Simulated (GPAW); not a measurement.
# Optical response of CaF2 (Fluorite)

Wanted: where CaF2 (Fluorite) starts to absorb, how strongly, and its refractive index.

Main program and level: GPAW 26.7.0; DFT, LDA, plane-wave PAW (GPAW data sets), scalar-relativistic, RPA, optical limit.

## 1. Starting point

Symmetry: Fm-3m, No. 225, cubic system. Conventional cell: a = 5.462 Å, b = 5.462 Å, c = 5.462 Å, α = 90.00°, β = 90.00°, γ = 90.00°. Nearest to Ca lie 8 F at 2.37 Å. F has 4 Ca at 2.37 Å nearest. Farther neighbours and most contacts between anions are not listed.

Coordinates:

```
Ca F
1.0
     0.00000    2.73100    2.73100
     2.73100    0.00000    2.73100
     2.73100    2.73100    0.00000
Ca F
1 2
Cartesian
  0.0000 0.0000 0.0000
  4.0965 4.0965 4.0965
  1.3655 1.3655 1.3655
```

## 2. Dielectric function, RPA

Local fields let the induced charge screen the field inside the cell, which as a rule lowers ε, most along directions where the density is uneven.

df.py reads:

```python
from gpaw.response.df import DielectricFunction

df = DielectricFunction('full.gpw', frequencies={'type': 'nonlinear', 'domega0': 0.03, 'omega2': 8},
                        ecut=50,
                        eta=0.15,
                        nbands=33,
                        txt='df.txt')
for direction in ['x']:
    df.get_dielectric_function(xc='RPA', direction=direction, filename=f'df_{direction}.csv')
```

The run is started by

```sh
> OMP_NUM_THREADS=1 python df.py
```

Log:

```text
Using integrator: PointIntegrator
NonLinearFrequencyDescriptor(from 0.000 to 70.925 eV, 507 points)
Nonperiodic BCs:  [False False False]
Using integrator: PointIntegrator
NonLinearFrequencyDescriptor(from 0.000 to 70.925 eV, 507 points)
Nonperiodic BCs:  [False False False]

Calculating chi0 body with:
    Ground state adapter containing:
    Number of spins: 1
    Number of kpoints: 1000
    Number of irreducible kpoints: 47
    Number of completely occupied states: 12
    Number of partially occupied states: 12

    Linear response parametrization:
    q_c: [0.0, 0.0, 0.0]
    Number of frequency points: 507
    Planewave cutoff: 50.0
    Number of bands: 33
    Number of planewaves: 27
    Broadening (eta): 0.15

Integrating chi0 body.

Symmetries of q_c:
    Direct symmetries (Uq -> q): 48
    Indirect symmetries (TUq -> q): 0
In total 48 allowed symmetries.

47 groups of equivalent kpoints. 95.3% reduction.

Integral kind: spectral function

Calculating chi0 optical extensions with:
    Ground state adapter containing:
    Number of spins: 1
    Number of kpoints: 1000
    Number of irreducible kpoints: 47
    Number of completely occupied states: 12
    Number of partially occupied states: 12

    Linear response parametrization:
    Number of frequency points: 507
    Planewave cutoff: 50.0
    Number of bands: 33
    Number of planewaves: 27
    Broadening (eta): 0.15
Integrating chi0 head and wings.

Symmetries of q_c:
    Direct symmetries (Uq -> q): 48
    Indirect symmetries (TUq -> q): 0
In total 48 allowed symmetries.

47 groups of equivalent kpoints. 95.3% reduction.

Integral kind: spectral function wings
```

Run time: 5.3 s. Hardware: 1 thread of Arm Neoverse V2, shared host; peak memory 0.21 GiB.

Numbers from this step:

```
electronic dielectric constant ε∞, mean over x, y and z (by symmetry where fewer were run) : 2.24
main peak of Im epsilon, first axis                                                        : 10.10 eV
```

Values under the direct gap are tails of Lorentzian lines. Im ε, E ∥ x against photon energy; read off at these points:

photon energy (eV), Im ε, E ∥ x and a bar:
```
     0.00       0.00 
     0.50       0.00 
     1.00       0.00 
     1.50       0.00 
     2.00       0.01 
     2.50       0.01 
     3.00       0.01 
     3.50       0.01 
     4.00       0.01 
     4.50       0.02 
     5.00       0.02 
     5.50       0.03 
     6.00       0.04 
     6.50       0.05 
     7.00       0.11 #
     7.50       0.44 ###
     8.00       0.62 ####
     8.50       0.69 #####
     9.00       0.91 ######
     9.50       2.58 #################
    10.00       4.23 #############################
    10.10       4.43 ##############################
    10.50       4.39 ##############################
    11.00       3.00 ####################
    11.50       2.54 #################
    12.00       2.09 ##############
    12.50       1.47 ##########
    13.00       0.82 ######
    13.50       0.40 ###
```

Re ε, E ∥ x against photon energy:

```tsv
photon energy (eV)	Re ε, E ∥ x
0.0	2.24
0.5	2.24
1.0	2.25
1.5	2.26
2.0	2.27
2.5	2.29
3.0	2.32
3.5	2.35
4.0	2.39
4.5	2.44
5.0	2.50
5.5	2.58
6.0	2.69
6.5	2.83
7.0	3.07
7.5	3.24
8.0	3.47
8.5	3.60
9.0	4.01
9.5	4.80
10.0	3.64
10.5	1.60
11.0	0.442
11.5	0.354
12.0	0.171
12.5	-0.292
13.0	0.0556
13.5	0.498
```

Values under the direct gap are tails of Lorentzian lines. Im ε, E ∥ x against photon energy; read off at these points:

```tsv
photon energy (eV)	without local fields	with local fields
0.00	0	0
0.50	0.00129	0.00121
1.00	0.00261	0.00245
1.50	0.00400	0.00377
2.00	0.00552	0.00519
2.50	0.00721	0.00679
3.00	0.00914	0.00861
3.50	0.0114	0.0108
4.00	0.0142	0.0134
4.50	0.0177	0.0167
5.00	0.0223	0.0211
5.50	0.0288	0.0273
6.00	0.0386	0.0367
6.50	0.0565	0.0539
7.00	0.116	0.112
7.50	0.448	0.443
8.00	0.630	0.617
8.50	0.716	0.695
9.00	0.993	0.913
9.50	2.96	2.58
10.00	4.51	4.23
10.10	4.63	4.43
10.50	4.40	4.39
11.00	3.02	3.00
11.50	2.63	2.54
12.00	2.17	2.09
12.50	1.45	1.47
13.00	0.818	0.824
13.50	0.403	0.401
```

The loss function −Im 1/ε at q → 0, E ∥ x has structure finer than the step of the table below, so its rows give means over 0.5 eV, whole bins alone (the curve runs from 0 to 14.0 eV). Peaks (eV: height): 13.25: 1.77.

Values under the direct gap are tails of Lorentzian lines. Loss function −Im 1/ε at q → 0, E ∥ x against energy loss; means over each step:

```tsv
energy loss (eV)	loss function −Im 1/ε at q → 0, E ∥ x
0.5	2.4e-4
1.0	4.9e-4
1.5	7.4e-4
2.0	0.00101
2.5	0.00129
3.0	0.00160
3.5	0.00195
4.0	0.00235
4.5	0.00281
5.0	0.00338
5.5	0.00410
6.0	0.00510
6.5	0.00681
7.0	0.0127
7.5	0.0340
8.0	0.0486
8.5	0.0529
9.0	0.0566
9.5	0.0870
10.0	0.140
10.5	0.206
11.0	0.322
11.5	0.395
12.0	0.480
12.5	0.690
13.0	1.30
13.5	1.10
```

Refractive index n and extinction k against photon energy:

```tsv
photon energy (eV)	n	k
0.0	1.50	0
0.5	1.50	4.0e-4
1.0	1.50	8.2e-4
1.5	1.50	0.00125
2.0	1.51	0.00172
2.5	1.51	0.00224
3.0	1.52	0.00283
3.5	1.53	0.00351
4.0	1.55	0.00433
4.5	1.56	0.00535
5.0	1.58	0.00667
5.5	1.61	0.00848
6.0	1.64	0.0112
6.5	1.68	0.0160
7.0	1.75	0.0320
7.5	1.81	0.123
8.0	1.87	0.165
8.5	1.91	0.182
9.0	2.01	0.226
9.5	2.26	0.570
10.0	2.15	0.985
10.5	1.77	1.24
11.0	1.32	1.14
11.5	1.21	1.05
12.0	1.06	0.980
12.5	0.777	0.946
13.0	0.664	0.621
13.5	0.754	0.266
```

At chosen wavelengths:

```tsv
wavelength (nm)	n	k	R (%)	1/α
1064	1.50	0.001	4.0	88 µm
800	1.50	0.001	4.0	49 µm
633	1.51	0.002	4.1	30 µm
532	1.51	0.002	4.2	21 µm
450	1.52	0.003	4.2	14 µm
308	1.55	0.004	4.6	5.6 µm
193	1.68	0.015	6.4	1.0 µm
```

Below the direct gap, k and the depth come from the tails of the Lorentzian lines, not from transitions.

## 3. Results

```yaml
electronic_dielectric_constant_eps_infinity_mean_over_x_y_and_z_by_symmetry_where_fewer_were_run_rpa: 2.24
main_peak_of_im_epsilon_first_axis: 10.1 eV
```

What this shows: At this level (LDA, RPA) CaF2 has ε∞ = 2.24 and n = 1.50 at 1550 nm, and Im ε peaks at 10.1 eV. Local fields change the static value along x from 2.34 to 2.24 (-4 %). Excitons and phonon-assisted transitions are missing; LDA gaps are as a rule too small, which pulls the onset down and ε∞ up. The sum runs over mesh points, so small or evenly spaced maxima can still be ripples of the mesh. In this version of GPAW the matrix elements of the optical limit are incomplete, which can lower ε − 1 by up to a tenth where first-row anions or d states rule, and shift it by more in d metals.

[Machine, clock and banner lines and Python warnings are left out of the logs.]

[Logs are printed without paths, hosts, clocks, repeated set-up lines and the standing remarks that a program may print on its own settings, such as how far it seeks lower states.]

[Hosts, paths, dates, database ids (printed as entryN), source tags and the programs' standing remarks are cut or masked in the printed files.]
